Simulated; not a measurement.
# Sc_C in C (Fd-3m), charge −1, part 2 of 2

Wanted: the geometry of Sc_C at charge −1 in C (Fd-3m), and the states that it brings. We take a cell of 128 host atoms with 1 C taken out and 1 Sc put in.

Plane-wave PAW DFT, PBEsol; relaxation and single points of a defect supercell at fixed charge in a uniform background.

So far: The structure; Relaxing the atoms, PBEsol.

### 3. Levels and charges at this geometry

Level of this step: plane-wave PAW DFT, PBEsol; single point of a charged defect supercell on the structure relaxed with PBEsol; PAW set soft_1.

The relaxed structure is kept and the sampling changed to a 2×2×2 shifted mesh. This run also reports how far each state near the gap is spread, and the spin density at the nuclei.

The sampling is now a 2×2×2 shifted mesh.

qm1_M2.point/input.yaml reads:

```yaml
crystal:
  checkpoint: "../qm1_M2.relax.run"
  host: checkpoint
total_charge: -1
basis:
  ecutwfc: 420
  xc_grid: 2
hamiltonian:
  xc: pbesol
  pseudopotentials: { kind: paw, paw: { folder: soft_1 }, xc_functional: pbe }
kpoints:
  mp_grid: { grid: [2, 2, 2], shift: [0.5, 0.5, 0.5] }
magnetization:
  spin_polarized: true
  initial_magnetization: 2
  spin_locking: { lock_magnetization: hard }
scf:
  occupations: { method: fermi_dirac, width: 0.01 }
  max_iter: 60
output:
  forces: true
  eigenvalues: true
  charged_corrections:
    epsilon: 5.87
    static_epsilon: 5.87
    defect_position: [0.5, 0.5, 0.5]
  eigenstates: { localisation: true }
  populations: true
  efg: {}
  band_densities: [{ bands: [v1, v1] }, { bands: [c1, c1] }]
  write_density: true
  write_potential: true
  volumetric_format: npy
checkpoint:
  read: "../qm1_M2.relax.run"
  write: "../qm1_M2.point.run"
  compress: false
  write_wavefunctions: false
  write_every: 100000
```

Started as:

```sh
dft run input.yaml --threads 4 --pin off --max-ram 15073MiB --backend cpu --events-out ev --progress --plain --runs-dir out
```

Numbers of over 12 decimals in the logs are rounded to 6 here.

Log:

```text
[...]
crystal.checkpoint: the structure is that of <dir>, a `relax` run, at its step 13: its result, under pbesol at a charge of -1 e; 128 atoms read, 0 with a starting moment; crystal.structure_sha256 for this input is
[...]
Crystal: 128 atoms, lattice volume = 718.100 Å³
Basis set: ecut = 420 eV, 14163 PW (Γ), exchange–correlation on 144×144×144 points (8 copies of the dense FFT grid, shifted against one another)
Bands: 389, of which v1, the nominal top of the filled ones, is band 260 counted from 1 (259 counted from 0)
Symmetry: 1 space group operations
[...]
k-points: 4 of 8 (time reversal used)
[...]
Starting moments: Σ|m| = 2 μB on 128 of 128 sites; this step starts from the density that it was given
[...]
SCF iter   8: F=-33408.479905 eV  HF=-33408.479905 eV  |F-HF|=8.99e-9  |Δ(HF+E_count)|=   1.70e-9  Δρ=6.76e-7 (↑3.28e-7 ↓6.76e-7)  dr2=1.12e-8  dr2_m=4.80e-10  M=2.000 μB ∫|m|=2.046 μB  ethr=5.19e-12  ⟨swp⟩=7.0  Hψ=12981  notcnv=0
SCF 1 converged in 8 iterations: F = -33408.479905 eV  dr2 = 1.12e-8
[...]
SCF converged after 8 iterations
Stability checked in part: among states of this total moment the steps that led to this state did not find it unstable. No probe was made; neither looks for a lower state of another moment (fixed_total_moment; see scf.lower_state_search)
Magnetization: 2.0000 μB (261.0000 up, 259.0000 down)
Absolute magnetization: 2.0480 μB (∫|ρ↑−ρ↓|, with the PAW one-centre terms)
[...]
Per-site moments (μB) at R_I (Å): [(0.000427603, 0.634413), (0.000951022, 0.633972), (0.0008917, 0.633496), [... 125 left out ...]
Free energy (F): -33408.479905 eV
[...]
Internal energy: -33408.479139 eV  (E = F + TS)
E sigma→0 (E₀):  -33408.479522 eV
Entropy (-TS):   -0.000766 eV (-0.006 meV/atom)
Fermi energy:    16.726305 (↑ 17.964223, ↓ 15.149092) eV
[...]
--- Forces (eV/Å), atoms counted from 1 ---
  atom   1  C      0.03076751     0.03093627     0.03134601
  atom   2  C     -0.00375730    -0.05320711    -0.00288531
  [... 51 atoms left out ...]
  atom  54  C     -0.27021625     0.03036704     0.07177645
  [... 22 atoms left out ...]
  atom  77  C      0.03760733     0.10507788     0.03643867
  atom  78  C     -0.02171347    -0.11023247    -0.02576674
  atom  79  C      0.01478608     0.07019195     0.02117767
  [... 4 atoms left out ...]
  atom  84  C      0.05793687     0.01239821    -0.25802555
  atom  85  Sc     0.16465027     0.02689306     0.13930106
  atom  86  C     -0.08125134    -0.10658377    -0.08288270
  atom  87  C      0.06063017     0.07063368    -0.04582219
  [... 5 atoms left out ...]
  atom  93  C      0.04314335    -0.04302979     0.04142767
  [... 23 atoms left out ...]
  atom 117  C     -0.04442186     0.06392250     0.05644329
  [... 11 atoms left out ...]
  max |Σ_I F_I| component: 1.34e-4 eV/Å
--- PAW observables at the nuclei: V_zz in 10²¹ V/m², potentials from the cell's mean, atoms counted from 1 ---
  [... 106 lines on atoms farther from the defect left out ...]
  atom  54  C  V_zz =    -3.976060   η = 0.2129   by run symmetry: allowed
            electrostatic potential = -421.153719 V   contact ρ = 860.298611 e/Å³   contact ρ_s (e/Å³): all electrons +0.207202, valence +0.485284
  [... 44 lines on atoms farther from the defect left out ...]
  atom  77  C  V_zz =    -0.945850   η = 0.3984   by run symmetry: allowed
[...]
atom  78  C  V_zz =    -5.627189   η = 0.0589   by run symmetry: allowed
[...]
atom  79  C  V_zz =    -0.828592   η = 0.3219   by run symmetry: allowed
[...]
atom  84  C  V_zz =    -3.984583   η = 0.2132   by run symmetry: allowed
[...]
atom  85  Sc V_zz =    -3.329070   η = 0.6184   by run symmetry: allowed
[...]
atom  86  C  V_zz =    -5.512661   η = 0.0486   by run symmetry: allowed
[...]
atom  87  C  V_zz =    -0.835351   η = 0.3027   by run symmetry: allowed
[...]
atom  93  C  V_zz =    -0.960895   η = 0.3675   by run symmetry: allowed
[...]
atom 117  C  V_zz =    -0.835146   η = 0.3020   by run symmetry: allowed
[...]
--- Charged-cell corrections in eV (Makov–Payne, q = -1.000 e, ε = 5.870) ---
[...]
E_corr1          = +0.395605  (monopole, q²α_M/2εL)
[...]
--- Band table (eV; the first three rows and the last of 8) ---
[...]
[... further k-points left out ...]
--- Löwdin populations: 128 sites ---
  site symbol       q [e]    m [muB]
     0      C      3.9926     0.0010
     1      C      3.9930     0.0024
  [... 51 atoms left out ...]
    53      C      4.0869     0.3154
  [... 22 atoms left out ...]
    76      C      3.9953     0.0210
    77      C      4.2320     0.0027
    78      C      3.9785     0.0064
  [... 4 atoms left out ...]
    83      C      4.0870     0.3143
    84     Sc     10.5593     0.5154
    85      C      4.2401    -0.0004
    86      C      3.9779     0.0053
  [... 5 atoms left out ...]
    92      C      3.9957     0.0215
  [... 23 atoms left out ...]
   116      C      3.9779     0.0053
  [... 11 atoms left out ...]
  spilling = 0.003426 (of n_electrons = 520.000000)
--- Band densities, each state counted as filled ---
  window                                       electrons  max residual (eV)  cut levels
  bands: [v1, v1]                    1.000000 + 1.000000             3.7e-4           0
  bands: [c1, c1]                    1.000000 + 1.000000             4.2e-4           0
```

Run time: 4.4 min. Hardware: 4 threads of Arm Neoverse V2, shared host; peak memory 5.7 GiB.

In the SCF lines HF is the Harris–Foulkes energy and dr2 the Hartree energy of the density residual, in eV; the loop may stop once dr2 is under the threshold and the program's other checks hold. Hψ counts applications of the Hamiltonian.

Under PBEsol at a 2×2×2 shifted mesh the largest force component on this structure is 0.27 eV/Å, so it isn't at rest in these settings.

From eigenstates.tsv, first k-point; energies on the run's zero. The participation number counts the atoms that a state is spread over, of 128; bands count from 0.

| spin | band | energy (eV) | occupation | participation | largest share on | share |
| --- | --- | --- | --- | --- | --- | --- |
| down | 253 | 12.826 | 1.00 | 115.0 | C86 | 0.02 |
| down | 254 | 13.266 | 1.00 | 108.3 | C78 | 0.02 |
| down | 255 | 13.359 | 1.00 | 118.9 | C36 | 0.01 |
| down | 256 | 13.815 | 1.00 | 12.2 | C84 | 0.16 |
| down | 257 | 14.441 | 1.00 | 11.3 | C86 | 0.22 |
| down | 258 | 14.679 | 1.00 | 8.4 | C78 | 0.24 |
| down | 259 | 15.642 | 0.00 | 8.2 | C54 | 0.22 |
| down | 260 | 18.065 | 0.00 | 64.1 | Sc85 | 0.09 |
| down | 261 | 18.104 | 0.00 | 61.9 | Sc85 | 0.09 |
| down | 262 | 18.200 | 0.00 | 96.1 | Sc85 | 0.05 |
| down | 263 | 18.243 | 0.00 | 116.4 | C35 | 0.01 |
| up | 255 | 13.329 | 1.00 | 116.3 | C54 | 0.01 |
| up | 256 | 13.438 | 1.00 | 20.9 | C54 | 0.12 |
| up | 257 | 14.294 | 1.00 | 10.7 | C86 | 0.22 |
| up | 258 | 14.606 | 1.00 | 8.2 | C78 | 0.22 |
| up | 259 | 15.049 | 1.00 | 8.6 | C54 | 0.21 |
| up | 260 | 17.856 | 1.00 | 11.0 | Sc85 | 0.29 |
| up | 261 | 18.022 | 0.00 | 34.3 | Sc85 | 0.15 |
| up | 262 | 18.121 | 0.00 | 88.9 | Sc85 | 0.05 |
| up | 263 | 18.216 | 0.00 | 116.3 | C35 | 0.01 |
| up | 264 | 18.255 | 0.00 | 118.1 | Sc85 | 0.02 |
| up | 265 | 18.347 | 0.00 | 93.4 | Sc85 | 0.06 |

Under PBEsol at the first k-point of a 2×2×2 shifted mesh, the highest filled state is spin up, spread over 11 of 128 atoms, and the lowest empty one, 2.21 eV below it, is spin down, spread over 8 of 128 atoms.

Löwdin populations of the atoms near the centre, and their excess over far atoms of the same element, which can also hold differences between inequivalent host sites (the log counts sites from 0):

| atom | distance from the centre (Å) | electrons | excess |
| --- | --- | --- | --- |
| Sc85 | 0.36 | 10.559 | - |
| C86 | 1.73 | 4.240 | 0.247 |
| C78 | 1.75 | 4.232 | 0.238 |
| C84 | 2.01 | 4.087 | 0.093 |
| C54 | 2.01 | 4.087 | 0.093 |
| C93 | 2.53 | 3.996 | 0.002 |
| C87 | 2.53 | 3.978 | -0.016 |
| C117 | 2.53 | 3.978 | -0.016 |

The largest moments in the atoms' spheres: Sc85 0.25, C54 0.15, C84 0.15, C30 0.02, C90 0.02, C22 0.02 μB.

Contact couplings A = (2/3) μ0 ge μB gN μN ρs / (2S h), for each element's most abundant magnetic isotope:

| atom | isotope | distance from the centre (Å) | contact spin density (e/Å³) | A (MHz) |
| --- | --- | --- | --- | --- |
| C93 | 13C | 2.53 | 0.399 | 33.3 |
| C77 | 13C | 2.53 | 0.385 | 32.1 |
| C82 | 13C | 3.92 | 0.247 | 20.6 |
| C22 | 13C | 3.92 | 0.247 | 20.6 |
| C30 | 13C | 3.92 | 0.246 | 20.5 |
| C90 | 13C | 3.92 | 0.246 | 20.5 |
| C46 | 13C | 2.95 | 0.241 | 20.0 |
| C76 | 13C | 2.95 | 0.240 | 20.0 |
| C62 | 13C | 2.95 | 0.231 | 19.3 |
| C92 | 13C | 2.95 | 0.231 | 19.2 |

Spin density in the ac plane at fractional y = 0.500, through the centre, with atoms of C and Sc within 0.45 Å of it.

Values in e/Å³, 13 rows by 16 columns, each cell a mean:
```
0.01 0.00 0.00 0.00 0.00 0.00 0.00 0.00 0.00 0.00 0.00 0.00 0.00 0.00 0.00 0.00
0.00 0.00 0.00 0.00 0.00 0.00 0.00 0.00 0.00 0.00 0.00 0.00 0.00 0.00 0.00 0.00
0.00 0.01 0.01 0.01 0.00 0.00 0.00 0.00 0.00 0.00 0.00 0.00 0.00 0.00 0.00 0.00
0.00 0.00 0.00 0.00 0.00 0.00 0.00 0.00 0.00 0.00 0.00 0.00 0.00 0.00 0.00 0.00
0.00 0.01 0.00 0.01 0.01 0.02 0.00 0.01 0.00 0.00 0.00 0.00 0.00 0.00 0.00 0.00
0.01 0.01 0.02 0.00 0.01 0.05 0.01 0.10 0.04 0.01 0.00 0.00 0.00 0.00 0.00 0.00
0.01 0.00 0.01 0.01 0.00 0.01 0.02 0.18 0.19 0.04 0.00 0.00 0.00 0.00 0.00 0.00
0.00 0.00 0.00 0.00 0.00 0.01 0.01 0.03 0.06 0.02 0.00 0.00 0.00 0.00 0.00 0.00
0.00 0.00 0.00 0.00 0.00 0.00 0.00 0.01 0.03 0.05 0.02 0.00 0.00 0.00 0.00 0.00
0.00 0.00 0.00 0.00 0.00 0.00 0.00 0.00 0.00 0.01 0.01 0.00 0.00 0.00 0.00 0.00
0.00 0.00 0.00 0.00 0.00 0.00 0.00 0.00 0.02 0.00 0.01 0.00 0.01 0.01 0.00 0.00
0.00 0.00 0.00 0.00 0.00 0.00 0.00 0.00 0.01 0.02 0.00 0.00 0.00 0.01 0.00 0.00
0.00 0.00 0.00 0.00 0.00 0.00 0.00 0.00 0.01 0.00 0.00 0.00 0.00 0.00 0.00 0.01
```
Columns run along a (10.1 Å), rows up along c (10.1 Å). Atoms in or near the plane, at fractional coordinates: C at (0.00, 0.00), C at (0.00, 0.25), C at (0.00, 0.50), C at (0.00, 0.75), C at (0.25, 0.00), C at (0.25, 0.25), C at (0.24, 0.50), C at (0.24, 0.76), C at (0.50, 0.00), C at (0.50, 0.24), Sc at (0.47, 0.47), C at (0.50, 0.75), C at (0.75, 0.00), C at (0.76, 0.24) and more.

Valence density in the ac plane at fractional y = 0.500, through the centre, with atoms of C and Sc within 0.45 Å of it. It is the smooth field of the valence electrons, not physical close to the nuclei.

Values in e/Å³, 13 rows by 16 columns, each cell a mean:
```
1.6 0.8 0.3 0.7 1.5 0.8 0.3 0.8 1.5 0.8 0.3 0.8 1.5 0.8 0.3 0.8
1.0 1.1 0.5 0.4 0.9 1.0 0.5 0.4 0.9 1.0 0.5 0.4 0.9 1.0 0.5 0.4
1.4 1.1 1.2 1.5 1.4 1.1 1.1 1.4 1.4 1.1 1.1 1.4 1.4 1.1 1.1 1.4
1.6 0.8 0.4 1.1 1.6 0.7 0.4 1.0 1.6 0.9 0.4 1.0 1.6 0.8 0.4 1.0
1.0 0.9 0.3 0.6 1.0 0.6 0.2 0.3 0.9 1.0 0.4 0.3 1.0 0.9 0.3 0.3
1.3 1.2 1.1 1.2 1.2 0.7 1.0 1.7 0.8 1.0 1.1 1.2 1.2 1.2 1.1 1.1
1.7 0.9 0.7 1.4 1.6 0.7 1.3 6.1 4.3 0.6 0.5 1.3 1.6 0.9 0.6 1.3
1.1 0.9 0.3 0.4 1.1 0.8 0.3 1.6 2.7 0.7 0.2 0.4 1.1 0.9 0.3 0.4
1.0 1.2 0.9 0.8 1.0 1.1 0.8 0.7 0.7 0.7 0.6 0.6 1.0 1.2 0.9 0.8
1.6 1.0 0.8 1.5 1.6 0.9 0.8 1.4 1.6 1.1 1.0 1.5 1.6 1.0 0.8 1.5
1.3 0.8 0.2 0.5 1.3 0.8 0.2 0.6 1.4 0.9 0.4 0.6 1.4 1.0 0.3 0.5
0.9 1.1 0.7 0.5 0.9 1.1 0.7 0.5 0.9 1.1 0.6 0.5 0.9 1.1 0.7 0.5
1.5 1.1 1.0 1.5 1.5 1.1 1.0 1.5 1.6 1.1 1.0 1.5 1.5 1.1 1.1 1.6
```
Columns run along a (10.1 Å), rows up along c (10.1 Å). Atoms in or near the plane, at fractional coordinates: C at (0.00, 0.00), C at (0.00, 0.25), C at (0.00, 0.50), C at (0.00, 0.75), C at (0.25, 0.00), C at (0.25, 0.25), C at (0.24, 0.50), C at (0.24, 0.76), C at (0.50, 0.00), C at (0.50, 0.24), Sc at (0.47, 0.47), C at (0.50, 0.75), C at (0.75, 0.00), C at (0.76, 0.24) and more.

Electrostatic potential energy in the ac plane at fractional y = 0.500, through the centre, with atoms of C and Sc within 0.45 Å of it. With pseudopotentials it is smooth inside the atoms' cores, unlike the true potential.

Ten even steps from '_' (-45 eV) to '@' (14 eV), each cell a mean:
```
__::##@@@@%%==..::##@@@@%%==__::##@@@@%%==__::##@@@@%%==
****%%@@@@@@@@##**%%@@@@@@%%****%%@@@@@@%%****%%@@@@@@@@
%%####@@@@@@@@%%####@@@@@@@@%%####@@@@@@@@%%####@@@@@@@@
%%**==**%%%%%%%%**==**@@%%%%%%**==**%%%%%%%%**==**%%%%%%
++##****##==::==##****%%**--==##****%%++--++##++**##++--
__==%%%%%%==____==%%%%%%++____--%%%%%%++____==%%%%%%++__
__::##@@@@%%==..--%%@@@@%%==..::##@@@@%%==__::##@@@@%%==
****%%@@@@@@%%####@@@@@@@@@@##**%%@@@@@@@@##**%%@@@@@@%%
%%####@@@@@@%%####@@@@@@@@@@@@%%##%%@@@@@@@@####@@@@@@@@
%%++==##%%%%%%####%%@@%%%%@@@@%%****%%%%%%%%**==**%%%%%%
++**++**##==::++##%%%%**==++##@@%%##%%++--==##++**##++--
__==%%%%%%==____==%%%%++::..--**@@@@@@**____--%%%%%%++__
__::##@@@@%%--..--%%@@##--....==%%@@@@%%==..::##@@@@%%==
****%%@@@@@@%%####%%@@@@##==--==##@@@@@@@@##**%%@@@@@@%%
%%####@@@@@@@@%%####@@@@@@%%####%%@@@@@@@@@@####@@@@@@@@
%%**==**%%%%%%%%**==**@@@@@@@@%%%%@@@@@@@@%%**==**%%@@%%
++##****##++--==##****%%**==++%%####%%##==++##****##++--
__--%%%%%%++____--%%%%%%++____==######**..__--##%%%%++__
..::##@@@@%%==..::##@@@@%%--__..**%%%%%%==__..**@@@@%%==
****%%@@@@@@%%##**%%@@@@@@%%**++##@@@@@@%%**++##@@@@@@@@
%%####@@@@@@@@%%####@@@@@@@@%%####@@@@@@@@@@####@@@@@@@@
%%**==**%%%%%%%%**==**@@%%%%%%**==##@@@@%%%%**==**%%%%%%
++##****##++--++##****%%++--++##++++%%**--++##++++##++--
__==%%%%%%++____--%%%%%%++____--%%%%%%++____==%%%%%%++__
```
Columns run along a (10.1 Å; values clipped at the 3rd and 97th percentile), rows up along c (10.1 Å). Atoms in or near the plane, at fractional coordinates: C at (0.00, 0.00), C at (0.00, 0.25), C at (0.00, 0.50), C at (0.00, 0.75), C at (0.25, 0.00), C at (0.25, 0.25), C at (0.24, 0.50), C at (0.24, 0.76), C at (0.50, 0.00), C at (0.50, 0.24), Sc at (0.47, 0.47), C at (0.50, 0.75), C at (0.75, 0.00), C at (0.76, 0.24) and more.

From the caveats of place-levels on the PBEsol run of this state at a 2×2×2 shifted mesh, each cut to its opening words:

- charge −1 (2 μB): it parts from the run at its places by a charge that spreads by about 1.9 Å along one vector (1.4 Å or more is wide), by its potential at epsilon 5.87, taken [...]
- charge −1 (2 μB): its moments are held at its close (magnetization.spin_locking), by a field of 1.217 eV a Bohr magneton, and its energy and levels are of the state that this [...]

### 4. Outcome

```
charge                                                                 : −1
total moment                                                           : 2.00 μB, locked in the input
energy over the lowest state of this charge, uncorrected               : 2.74 eV
energy gained in the first finished relaxation of this state as set up : 19.62 eV, from the randomly displaced start
largest displacement from the ideal sites                              : 0.48 Å
neighbours of Sc85                                                     : C 1.84, C 1.84, C 1.97, C 1.99, C 2.31, C 2.31, C 2.34, C 2.34 Å
correction by place-levels, image charge and alignment (PBEsol)        : 0.10 eV
move of Sc85 off its site                                              : 0.36 Å
highest filled state at the first k-point                              : spin up, spread over 11 of 128 atoms
lowest empty state at the first k-point                                : 2.21 eV below it, spin down, spread over 8 of 128 atoms
```

**Reading.** At charge −1 the cell relaxes by 19.62 eV from its start (a figure that depends in part on that start) in its first finished relaxation; after the last one (PBEsol) atoms stand up to 0.48 Å from the ideal sites; at the first k-point the highest filled state is spread over 11 of 128 atoms and the lowest empty one lies 2.21 eV below it. place-levels (PBEsol) holds charge −1 at 0 μB (lowest) and 2 μB (2.70 eV over the lowest), and puts (0/−1) at 1.71 eV above the valence top, with a gap of 4.02 eV. Another run of this charge, with another spin or start, lies 2.74 eV lower under PBEsol at a 2×2×2 shifted mesh, so this is not the ground state. The energy fell by 19.621 eV from the randomly displaced start; against the sites as typed, C54 ends farthest off, by 0.48 Å. Keep in mind: PBEsol makes the gap too small and tends to spread out bound carriers; force components of up to 0.27 eV/Å remain in a run at the final settings.

[Logs are printed without paths, hosts, clocks, repeated set-up lines and the standing remarks that a program may print on its own settings, such as how far it seeks lower states.]

[Hosts, paths, dates, database ids (printed as entryN), source tags and the programs' standing remarks are cut or masked in the printed files.]

[A defect's name tells the site on which it was built; relaxed atoms can leave that site.]

[For some hosts the program warned that the k-mesh of the response run may be too coarse for force constants and the static dielectric constant; such warnings are not shown here.]
